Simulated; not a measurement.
**The substitutional impurity Ru_Al in Al2O3 (R-3c) at charge 0**

One charge state (0) of a substitutional impurity in Al2O3 (R-3c), run in a cell of 80 host atoms with 1 Al taken out and 1 Ru put in.

Method: plane-wave PAW DFT, PBEsol; relaxation and single points of a defect supercell.

## Step 1: Set-up

The cell holds 80 atoms: 31 Al, 1 Ru and 48 O. Its edges and angles: a = 10.278 Å, b = 10.278 Å, c = 10.278 Å, α = 55.3°, β = 55.3°, γ = 55.3°. It derives from Al2O3 (space group R-3c). Nearest the centre at fractional (0.426, 0.426, 0.426): Ru2 at 0.00 Å, O49 at 1.86 Å, O20 at 1.86 Å, O26 at 1.86 Å, O47 at 1.97 Å, O25 at 1.97 Å, O18 at 1.97 Å, Al1 at 2.66 Å.

Known beforehand: the electronic dielectric constant, (3.29, 3.29, 3.26), and the static one, (9.66, 9.66, 11.75), from a response run on this crystal (DFPT, PBEsol) at that run's own cell.

The cell's shortest repeat is 9.5 Å.

The total moment is held at 3 μB.

## Step 2: Geometry, PBEsol

Random displacements of about 0.05 Å break the site symmetry at the start, so that the relaxation can reach a distorted minimum if there is one. Forces are taken at one point at (¼, ¼, ¼). The moment is locked at 3 μB to get this spin state; other moments, where tried, are runs of their own.

Input file q0_M3.relax/input.yaml:

```yaml
crystal:
  lattice:
    - [4.77330533, 2.75586912, 8.67524507]
    - [-4.77330533, 2.75586912, 8.67524507]
    - [0.0, -5.51173823, 8.67524507]
  atoms:
    - { symbol: Al, position: [0.3239766, 0.3239766, 0.3239766] }
    - { symbol: Ru, position: [0.4260234, 0.4260234, 0.4260234], spin: 3.0 }
    - { symbol: Al, position: [0.0739766, 0.0739766, 0.0739766] }
    - { symbol: Al, position: [0.1760234, 0.1760234, 0.1760234] }
    - { symbol: O, position: [0.22208415, 0.02791585, 0.375] }
    - { symbol: O, position: [0.47208415, 0.125, 0.27791585] }
    - { symbol: O, position: [0.02791585, 0.375, 0.22208415] }
    - { symbol: O, position: [0.375, 0.22208415, 0.02791585] }
    - { symbol: O, position: [0.125, 0.27791585, 0.47208415] }
    - { symbol: O, position: [0.27791585, 0.47208415, 0.125] }
    - { symbol: Al, position: [0.3239766, 0.3239766, 0.8239766] }
    - { symbol: Al, position: [0.4260234, 0.4260234, 0.9260234] }
    - { symbol: Al, position: [0.0739766, 0.0739766, 0.5739766] }
    - { symbol: Al, position: [0.1760234, 0.1760234, 0.6760234] }
    - { symbol: O, position: [0.22208415, 0.02791585, 0.875] }
    - { symbol: O, position: [0.47208415, 0.125, 0.77791585] }
    - { symbol: O, position: [0.02791585, 0.375, 0.72208415] }
    - { symbol: O, position: [0.375, 0.22208415, 0.52791585] }
    - { symbol: O, position: [0.125, 0.27791585, 0.97208415] }
    - { symbol: O, position: [0.27791585, 0.47208415, 0.625] }
    - { symbol: Al, position: [0.3239766, 0.8239766, 0.3239766] }
    - { symbol: Al, position: [0.4260234, 0.9260234, 0.4260234] }
    - { symbol: Al, position: [0.0739766, 0.5739766, 0.0739766] }
    - { symbol: Al, position: [0.1760234, 0.6760234, 0.1760234] }
    - { symbol: O, position: [0.22208415, 0.52791585, 0.375] }
    - { symbol: O, position: [0.47208415, 0.625, 0.27791585] }
    - { symbol: O, position: [0.02791585, 0.875, 0.22208415] }
    - { symbol: O, position: [0.375, 0.72208415, 0.02791585] }
    - { symbol: O, position: [0.125, 0.77791585, 0.47208415] }
    - { symbol: O, position: [0.27791585, 0.97208415, 0.125] }
    - { symbol: Al, position: [0.3239766, 0.8239766, 0.8239766] }
    - { symbol: Al, position: [0.4260234, 0.9260234, 0.9260234] }
    - { symbol: Al, position: [0.0739766, 0.5739766, 0.5739766] }
    - { symbol: Al, position: [0.1760234, 0.6760234, 0.6760234] }
    - { symbol: O, position: [0.22208415, 0.52791585, 0.875] }
    - { symbol: O, position: [0.47208415, 0.625, 0.77791585] }
    - { symbol: O, position: [0.02791585, 0.875, 0.72208415] }
    - { symbol: O, position: [0.375, 0.72208415, 0.52791585] }
    - { symbol: O, position: [0.125, 0.77791585, 0.97208415] }
    - { symbol: O, position: [0.27791585, 0.97208415, 0.625] }
    - { symbol: Al, position: [0.8239766, 0.3239766, 0.3239766] }
    - { symbol: Al, position: [0.9260234, 0.4260234, 0.4260234] }
    - { symbol: Al, position: [0.5739766, 0.0739766, 0.0739766] }
    - { symbol: Al, position: [0.6760234, 0.1760234, 0.1760234] }
    - { symbol: O, position: [0.72208415, 0.02791585, 0.375] }
    - { symbol: O, position: [0.97208415, 0.125, 0.27791585] }
    - { symbol: O, position: [0.52791585, 0.375, 0.22208415] }
    - { symbol: O, position: [0.875, 0.22208415, 0.02791585] }
    - { symbol: O, position: [0.625, 0.27791585, 0.47208415] }
    - { symbol: O, position: [0.77791585, 0.47208415, 0.125] }
    - { symbol: Al, position: [0.8239766, 0.3239766, 0.8239766] }
    - { symbol: Al, position: [0.9260234, 0.4260234, 0.9260234] }
    - { symbol: Al, position: [0.5739766, 0.0739766, 0.5739766] }
    - { symbol: Al, position: [0.6760234, 0.1760234, 0.6760234] }
    - { symbol: O, position: [0.72208415, 0.02791585, 0.875] }
    - { symbol: O, position: [0.97208415, 0.125, 0.77791585] }
    - { symbol: O, position: [0.52791585, 0.375, 0.72208415] }
    - { symbol: O, position: [0.875, 0.22208415, 0.52791585] }
    - { symbol: O, position: [0.625, 0.27791585, 0.97208415] }
    - { symbol: O, position: [0.77791585, 0.47208415, 0.625] }
    - { symbol: Al, position: [0.8239766, 0.8239766, 0.3239766] }
    - { symbol: Al, position: [0.9260234, 0.9260234, 0.4260234] }
    - { symbol: Al, position: [0.5739766, 0.5739766, 0.0739766] }
    - { symbol: Al, position: [0.6760234, 0.6760234, 0.1760234] }
    - { symbol: O, position: [0.72208415, 0.52791585, 0.375] }
    - { symbol: O, position: [0.97208415, 0.625, 0.27791585] }
    - { symbol: O, position: [0.52791585, 0.875, 0.22208415] }
    - { symbol: O, position: [0.875, 0.72208415, 0.02791585] }
    - { symbol: O, position: [0.625, 0.77791585, 0.47208415] }
    - { symbol: O, position: [0.77791585, 0.97208415, 0.125] }
    - { symbol: Al, position: [0.8239766, 0.8239766, 0.8239766] }
    - { symbol: Al, position: [0.9260234, 0.9260234, 0.9260234] }
    - { symbol: Al, position: [0.5739766, 0.5739766, 0.5739766] }
    - { symbol: Al, position: [0.6760234, 0.6760234, 0.6760234] }
    - { symbol: O, position: [0.72208415, 0.52791585, 0.875] }
    - { symbol: O, position: [0.97208415, 0.625, 0.77791585] }
    - { symbol: O, position: [0.52791585, 0.875, 0.72208415] }
    - { symbol: O, position: [0.875, 0.72208415, 0.52791585] }
    - { symbol: O, position: [0.625, 0.77791585, 0.97208415] }
    - { symbol: O, position: [0.77791585, 0.97208415, 0.625] }
  host:
    repeats: [2, 2, 2]
    atoms:
      - { symbol: Al, position: [0.6479532, 0.6479532, 0.6479532] }
      - { symbol: Al, position: [0.8520468, 0.8520468, 0.8520468] }
      # ... 8 more atoms of the perfect host
basis:
  ecutwfc: 420
  xc_grid: 2
hamiltonian:
  xc: pbesol
  pseudopotentials: { kind: paw, paw: { folder: soft_1 }, xc_functional: pbe }
kpoints:
  mp_grid: { grid: [1, 1, 1], shift: [0.25, 0.25, 0.25] }
magnetization:
  spin_polarized: true
  initial_magnetization: 3
  spin_locking: { lock_magnetization: hard }
scf:
  occupations: { method: fixed }
  max_iter: 60
output:
  forces: true
  charged_corrections:
    epsilon: [3.29, 3.29, 3.26]
    static_epsilon: [9.66, 9.66, 11.75]
    defect_position: [0.426023, 0.426023, 0.426023]
relax:
  f_tol: 0.02
  max_steps: 80
  random_displacement: { amplitude: 0.05, seed: 9179 }
checkpoint:
  write: "../q0_M3.relax.run"
  compress: false
  write_wavefunctions: true
  write_every: 100000
```

Launch:

```console
$ dft run input.yaml --threads 4 --pin off --max-ram 15073MiB --backend cpu --events-out ev --progress --plain --runs-dir out
```

Numbers of over 12 decimals in the logs are rounded to 6 here.

What it wrote:

```text
[... repeated set-up lines and file paths are left out, and long positions are rounded to six places ...]
Engine: dft, aarch64-unknown-linux-gnu
Pseudopotentials: kind: paw
Pseudopotential: Al, paw, valence charge 3, recommended cutoff 420 eV (normal), soft_1/Al.paw
Pseudopotential: Ru, paw, valence charge 16, recommended cutoff 420 eV (normal), soft_1/Ru.paw
Pseudopotential: O, paw, valence charge 6, recommended cutoff 420 eV (normal), soft_1/O.paw
Functional definition: PBEsol
  exchange = pbesol_x
  correlation = pbesol_c
Crystal: 80 atoms, lattice volume = 684.717 Å³
Basis set: ecut = 420 eV, 13355 PW (Γ), exchange–correlation on 144×144×144 points (8 copies of the dense FFT grid, shifted against one another)
Bands: 280, of which v1, the nominal top of the filled ones, is band 199 counted from 1 (198 counted from 0)
Symmetry: 1 space group operations
k-points: 1
Non-local potential: Al, projectors of the file, l = 0: 2, l = 1: 2, l = 2: 1
Non-local potential: Ru, projectors of the file, l = 0: 3, l = 1: 2, l = 2: 2, l = 3: 1
Non-local potential: O, projectors of the file, l = 0: 2, l = 1: 2, l = 2: 1
PAW form: soft (Blöchl's): semilocal exchange-correlation on the pseudo side does not see the compensation charge
PAW frozen core: Al, regenerated for the run's functional, and the local potential with it (the file was generated under x = pbe(κ = 0.804, μ = 0.219515), c = pbe(β = 0.066725))
PAW frozen core: Ru, regenerated for the run's functional, and the local potential with it (the file was generated under x = pbe(κ = 0.804, μ = 0.219515), c = pbe(β = 0.066725))
PAW frozen core: O, regenerated for the run's functional, and the local potential with it (the file was generated under x = pbe(κ = 0.804, μ = 0.219515), c = pbe(β = 0.066725))
PAW one-centre angular grid: Al, 110 points (default); XC on 64 Gauss nodes
PAW one-centre angular grid: Ru, 590 points (default); XC on 64 Gauss nodes
PAW one-centre angular grid: O, 110 points (default); XC on 64 Gauss nodes
Initial density: superposition of atomic densities (chi_scale 0.1, normalization cell, long waves kept (reshape's long-wave potential 0.26 eV rms))
Starting moments: Σ|m| = 3 μB on 1 of 80 sites
Initial wavefunctions: pseudopotential atomic-orbital guess
Functional: x = pbesol(κ = 0.804, μ = 0.123457), c = pbesol(β = 0.046)
SCF iter   1: F=—  HF=-49135.621531 eV  |F-HF|=—  |Δ(HF+E_count)|=         —  Δρ=6.00e-2 (↑5.96e-2 ↓6.00e-2)  dr2=9.03e1  dr2_m=9.34e-1  M=3.000 μB ∫|m|=3.050 μB  β_m=0.30  ethr=3.10e-3  ⟨swp⟩=5.0  Hψ=1691  notcnv=0  defer=156
preconditioner: auto → Resta (q_TF=auto, 2.491 Å⁻¹)  ε∞=3.4  [insulator: Δε(μ)=0.056 eV  Ē_g=17.995 eV  n_scr=174 (ndim 8)  ℏωp=28.0 eV  f_vac=0.000  ε∞_Penn≈3.4]
spin=Collinear: Resta preconditioning applied to the charge; magnetization (m = ρ↑ − ρ↓) channel mixes plain (no charge-response kernel on spin).
SCF iter   2: F=—  HF=-49116.633737 eV  |F-HF|=—  |Δ(HF+E_count)|=    1.90e1  Δρ=3.12e-2 (↑3.09e-2 ↓3.12e-2)  dr2=2.40e1  dr2_m=5.75e-1  M=3.000 μB ∫|m|=3.009 μB  β_m=0.44  ethr=3.10e-3  ⟨swp⟩=2.5  Hψ=935  notcnv=0  defer=158
SCF iter   3: F=—  HF=-49110.873207 eV  |F-HF|=—  |Δ(HF+E_count)|=    5.76e0  Δρ=2.08e-2 (↑2.08e-2 ↓1.71e-2)  dr2=4.15e0  dr2_m=5.19e-1  M=3.000 μB ∫|m|=3.019 μB  β_m=0.46  ethr=3.10e-3  ⟨swp⟩=3.0  Hψ=812  notcnv=0  defer=158
SCF iter   4: F=—  HF=-49110.251059 eV  |F-HF|=—  |Δ(HF+E_count)|=   6.22e-1  Δρ=1.01e-2 (↑1.01e-2 ↓8.42e-3)  dr2=9.83e-1  dr2_m=1.06e-1  M=3.000 μB ∫|m|=3.036 μB  β_m=0.54  ethr=1.04e-3  ⟨swp⟩=2.0  Hψ=979  notcnv=0  defer=156
SCF iter   5: F=—  HF=-49110.151286 eV  |F-HF|=—  |Δ(HF+E_count)|=   9.98e-2  Δρ=9.34e-3 (↑9.34e-3 ↓2.27e-3)  dr2=3.50e-1  dr2_m=1.21e-1  M=3.000 μB ∫|m|=3.030 μB  β_m=0.47  ethr=2.47e-4  ⟨swp⟩=2.5  Hψ=807  notcnv=0  defer=159
SCF iter   6: F=—  HF=-49110.142830 eV  |F-HF|=—  |Δ(HF+E_count)|=   8.46e-3  Δρ=3.23e-3 (↑3.23e-3 ↓1.33e-3)  dr2=3.75e-2  dr2_m=1.91e-2  M=3.000 μB ∫|m|=3.048 μB  β_m=0.55  ethr=8.81e-5  ⟨swp⟩=2.0  Hψ=611  notcnv=0  defer=159
SCF iter   7: F=—  HF=-49110.144783 eV  |F-HF|=—  |Δ(HF+E_count)|=   1.95e-3  Δρ=1.50e-3 (↑1.50e-3 ↓1.26e-3)  dr2=1.03e-2  dr2_m=6.60e-3  M=3.000 μB ∫|m|=3.043 μB  β_m=0.77  ethr=9.45e-6  ⟨swp⟩=2.5  Hψ=892  notcnv=0  defer=159
SCF iter   8: F=—  HF=-49110.149966 eV  |F-HF|=—  |Δ(HF+E_count)|=   5.18e-3  Δρ=2.30e-3 (↑2.30e-3 ↓9.85e-4)  dr2=1.81e-2  dr2_m=9.98e-3  M=3.000 μB ∫|m|=3.032 μB  β_m=0.89  ethr=2.59e-6  ⟨swp⟩=3.0  Hψ=815  notcnv=0  defer=159
SCF iter   9: F=—  HF=-49110.152848 eV  |F-HF|=—  |Δ(HF+E_count)|=   2.88e-3  Δρ=2.59e-3 (↑2.59e-3 ↓9.93e-4)  dr2=2.72e-2  dr2_m=1.07e-2  M=3.000 μB ∫|m|=3.031 μB  β_m=0.72  ethr=2.59e-6  ⟨swp⟩=3.0  Hψ=896  notcnv=0  defer=159
SCF iter  10: F=—  HF=-49110.150670 eV  |F-HF|=—  |Δ(HF+E_count)|=   2.18e-3  Δρ=1.46e-3 (↑1.46e-3 ↓3.43e-4)  dr2=7.66e-3  dr2_m=3.40e-3  M=3.000 μB ∫|m|=3.032 μB  β_m=0.68  ethr=2.59e-6  ⟨swp⟩=2.0  Hψ=808  notcnv=0  defer=159
SCF iter  11: F=—  HF=-49110.150425 eV  |F-HF|=—  |Δ(HF+E_count)|=   2.45e-4  Δρ=2.99e-4 (↑2.99e-4 ↓1.61e-4)  dr2=3.34e-4  dr2_m=1.90e-4  M=3.000 μB ∫|m|=3.034 μB  β_m=0.84  ethr=1.93e-6  ⟨swp⟩=2.0  Hψ=882  notcnv=0  defer=156
[...]
greatest PAW one-centre occupation: 1.000 electrons in one spin orbital (limit 2), on the Ru atom at site 1 (counted from 0), in its partial waves of l = 1
relax step   1: F+E_penalty+E_count = -49110.15040020 eV  Δ(F+E_penalty+E_count) = +0.000e0 eV  max|allowed force component| = 4.204e0 eV/Å  Δτ_max = 0.0000 Å  (15 SCF iters, dr2 threshold 1.00e-5 eV, accepted)
[...]
relax step   2: F+E_penalty+E_count = -49112.84215553 eV  Δ(F+E_penalty+E_count) = -2.692e0 eV  max|allowed force component| = 1.441e0 eV/Å  Δτ_max = 0.1334 Å  (8 SCF iters, dr2 threshold 1.00e-4 eV, accepted)
relax step   3: F+E_penalty+E_count = -49113.34554553 eV  Δ(F+E_penalty+E_count) = -5.034e-1 eV  max|allowed force component| = 1.280e0 eV/Å  Δτ_max = 0.2000 Å  (8 SCF iters, dr2 threshold 1.00e-4 eV, accepted)
relax step   4: F+E_penalty+E_count = -49113.74581741 eV  Δ(F+E_penalty+E_count) = -4.003e-1 eV  max|allowed force component| = 3.307e-1 eV/Å  Δτ_max = 0.1033 Å  (10 SCF iters, dr2 threshold 1.00e-4 eV, accepted)
relax step   5: F+E_penalty+E_count = -49113.75371555 eV  Δ(F+E_penalty+E_count) = -7.898e-3 eV  max|allowed force component| = 6.059e-1 eV/Å  Δτ_max = 0.0920 Å  (10 SCF iters, dr2 threshold 7.31e-6 eV, accepted)
relax step   6: F+E_penalty+E_count = -49113.64561231 eV  Δ(F+E_penalty+E_count) = +1.081e-1 eV  max|allowed force component| = 8.071e-1 eV/Å  Δτ_max = 0.1758 Å  (11 SCF iters, dr2 threshold 2.45e-5 eV, rejected (line search))
relax step   7: F+E_penalty+E_count = -49113.78900307 eV  Δ(F+E_penalty+E_count) = -3.529e-2 eV  max|allowed force component| = 1.984e-1 eV/Å  Δτ_max = 0.0476 Å  (12 SCF iters, accepted)
relax step   8: F+E_penalty+E_count = -49113.79154217 eV  Δ(F+E_penalty+E_count) = -2.539e-3 eV  max|allowed force component| = 6.772e-2 eV/Å  Δτ_max = 0.0100 Å  (5 SCF iters, dr2 threshold 4.22e-6 eV, accepted)
relax step   9: F+E_penalty+E_count = -49113.79069912 eV  Δ(F+E_penalty+E_count) = +8.430e-4 eV  max|allowed force component| = 8.550e-2 eV/Å  Δτ_max = 0.0161 Å  (10 SCF iters, dr2 threshold 4.92e-7 eV, rejected (line search))
[...]
relax step  10: F+E_penalty+E_count = -49113.79232403 eV  Δ(F+E_penalty+E_count) = -7.819e-4 eV  max|allowed force component| = 1.095e-2 eV/Å  Δτ_max = 0.0051 Å  (11 SCF iters, accepted)
NSCF: frozen V_eff on 1 k-points
the band table was solved once a step of the walk had ended and its energy, with any forces and stress, was formed, with the checks that follow a solve (2874 applications of the Hamiltonian). They found nothing against the state; [...]
SCF converged after 11 iterations
Stability checked in part: among states of this total moment the steps that led to this state did not find it unstable. No probe was made; neither looks for a lower state of another moment (fixed_total_moment; see scf.lower_state_search)
Magnetization: 3.0000 μB (200.0000 up, 197.0000 down)
Absolute magnetization: 3.0426 μB (∫|ρ↑−ρ↓|, with the PAW one-centre terms)
Spin contamination: 0.0068 ħ² per cell (⟨S²⟩ above its minimum at these occupations)
Per-site moments (μB) at R_I (Å): [(8.374167429314358e-5, 0.762078), (1.689843, 0.816866), (8.872744801232981e-5, 0.766375), [... 77 left out ...]
Free energy (F): -49113.792324 eV
Harris-Foulkes:  -49113.792324 eV  (|F-HF|=1.62e-9)
Internal energy: -49113.792324 eV  (E = F + TS)
E sigma→0 (E₀):  -49113.792324 eV
Fermi energy:    10.989476 (↑ 11.534552, ↓ 10.245749) eV
--- Per-component energies (eV) ---
  E_band       = 277.942148
  E_kinetic    = 9534.376076
  E_local      = -18144.846052  (includes V_loc(G=0)·N_el)
  E_nonlocal   = 3240.789570
  E_hartree    = 6879.186354
  E_xc         = -4810.112247
  E_vxc        = -5597.354938  (∫ρ·V_xc dr)
  E_paw        = -25165.945167  (= ΣΔE_a)
  E_vpaw       = -2513.433256  (= ΣTr[D̂ρ^β])
  E_aug_tail   = 0.038804  (compensation charges beyond the density's cutoff)
  E_ewald      = -20649.820088
  E_core_change = 2.540427  (= ΣΔE_core)
  E_smearing   = -0.000000  (= −TS)
  E_closure    = 0.000000  (closes the sum)
  Σ components = -49113.792324   (vs F -49113.792324, Δ=0.00e0)
--- Forces (eV/Å), atoms counted from 1 ---
  atom   1  Al    -0.00082927    -0.00638824     0.00645371
  atom   2  Ru    -0.00683246     0.00204900    -0.00299766
  [... 15 atoms left out ...]
  atom  18  O      0.00310529     0.00113494     0.00192364
  [... 1 atom left out ...]
  atom  20  O     -0.00163990    -0.00490876    -0.00103302
  [... 4 atoms left out ...]
  atom  25  O      0.00265841     0.00104989    -0.00070187
  atom  26  O     -0.00524558     0.00751988     0.00256024
  [... 20 atoms left out ...]
  atom  47  O      0.00416526     0.00097168    -0.00415691
  [... 1 atom left out ...]
  atom  49  O      0.00887220    -0.00487767     0.00383848
  [... 3 atoms left out ...]
  atom  53  Al    -0.01095236    -0.00100049    -0.00301382
  [... 9 atoms left out ...]
  atom  63  Al     0.00115604     0.00378892    -0.00548232
  [... 17 atoms left out ...]
  max |Σ_I F_I| component: 6.36e-6 eV/Å
--- Band table (eV) ---
  k-point 0 ↑: bands = ["-63.6965", "-34.2181", "-33.7804", "-33.4407", [... 272 left out ...] "20.8139", "20.9597", "20.9723", "20.9786"]
  k-point 0 ↓: bands = ["-61.9955", "-32.2884", "-32.1671", "-31.6645", [... 272 left out ...] "20.8494", "20.9754", "20.9913", "20.9992"]
--- Relaxed structure (10 steps of the walk, 8 accepted, 0 SCFs on fresh bases) ---
  F+E_penalty+E_count = -49113.79232403 eV   max|allowed force component| = 1.095e-2 eV/Å
  atoms:
    - { symbol: Al, position: [0.324027, 0.318909, 0.326265] }
    - { symbol: Ru, position: [0.425312, 0.432638, 0.426691] }
    [... 15 atoms left out ...]
    - { symbol: O, position: [0.375765, 0.199076, 0.529859] }
    [... 1 atom left out ...]
    - { symbol: O, position: [0.264205, 0.470280, 0.643783] }
    [... 4 atoms left out ...]
    - { symbol: O, position: [0.211902, 0.527947, 0.380004] }
    - { symbol: O, position: [0.476218, 0.651394, 0.252879] }
    [... 20 atoms left out ...]
    - { symbol: O, position: [0.531164, 0.374528, 0.214435] }
    [... 1 atom left out ...]
    - { symbol: O, position: [0.637524, 0.266294, 0.475728] }
    [... 3 atoms left out ...]
    - { symbol: Al, position: [0.573333, 0.070286, 0.575343] }
    [... 9 atoms left out ...]
    - { symbol: Al, position: [0.575976, 0.577263, 0.069242] }
    [... 17 atoms left out ...]
```

The job ended after 3.2 min (4 threads of Arm Neoverse V2, shared host; peak memory 2.4 GiB).

Relaxation path:

| step | energy less that of the first step (eV) | largest force component (eV/Å) |
| --- | --- | --- |
| 1 | 0.0000 | 4.2043 |
| 2 | -2.6918 | 1.4408 |
| 3 | -3.1951 | 1.2796 |
| 4 | -3.5954 | 0.3307 |
| 5 | -3.6033 | 0.6059 |
| 6 | -3.4952 | 0.8071 |
| 7 | -3.6386 | 0.1984 |
| 8 | -3.6411 | 0.0677 |
| 9 | -3.6403 | 0.0855 |
| 10 | -3.6419 | 0.0110 |

Relaxation steps 6, 9 were tried and not accepted.

The atoms that moved most (Å, from the sites as typed, ahead of the random displacement, the mean shift of all atoms taken out):

| atom | dx | dy | dz | length |
| --- | --- | --- | --- | --- |
| O26 | -0.109 | 0.225 | 0.052 | 0.255 |
| O18 | 0.111 | -0.069 | -0.171 | 0.215 |
| O20 | -0.059 | -0.143 | 0.033 | 0.159 |
| O49 | 0.113 | -0.015 | 0.044 | 0.122 |
| O25 | -0.051 | -0.053 | -0.040 | 0.083 |
| Ru2 | -0.037 | 0.016 | 0.062 | 0.074 |
| O79 | 0.000 | 0.071 | -0.007 | 0.071 |
| O47 | 0.015 | 0.053 | -0.037 | 0.067 |

The largest force component ends at 0.0110 eV/Å, within the tolerance of 0.02 eV/Å. The energy fell by 3.64 eV, counted from the randomly displaced start.

Neighbours of Ru2 at the end:

| atom | distance (Å) |
| --- | --- |
| O20 | 1.980 |
| O49 | 1.991 |
| O25 | 2.054 |
| O26 | 2.056 |
| O47 | 2.084 |
| O18 | 2.242 |
| Al1 | 2.737 |
| Al33 | 2.829 |
| Al63 | 2.836 |
| Al53 | 2.872 |

(Continued in part 2 of 2.)

[Logs are printed without paths, hosts, clocks, repeated set-up lines and the standing remarks that a program may print on its own settings, such as how far it seeks lower states.]

[Hosts, paths, dates, database ids (printed as entryN), source tags and the programs' standing remarks are cut or masked in the printed files.]

[A defect's name tells the site on which it was built; relaxed atoms can leave that site.]

[For some hosts the program warned that the k-mesh of the response run may be too coarse for force constants and the static dielectric constant; such warnings are not shown here.]
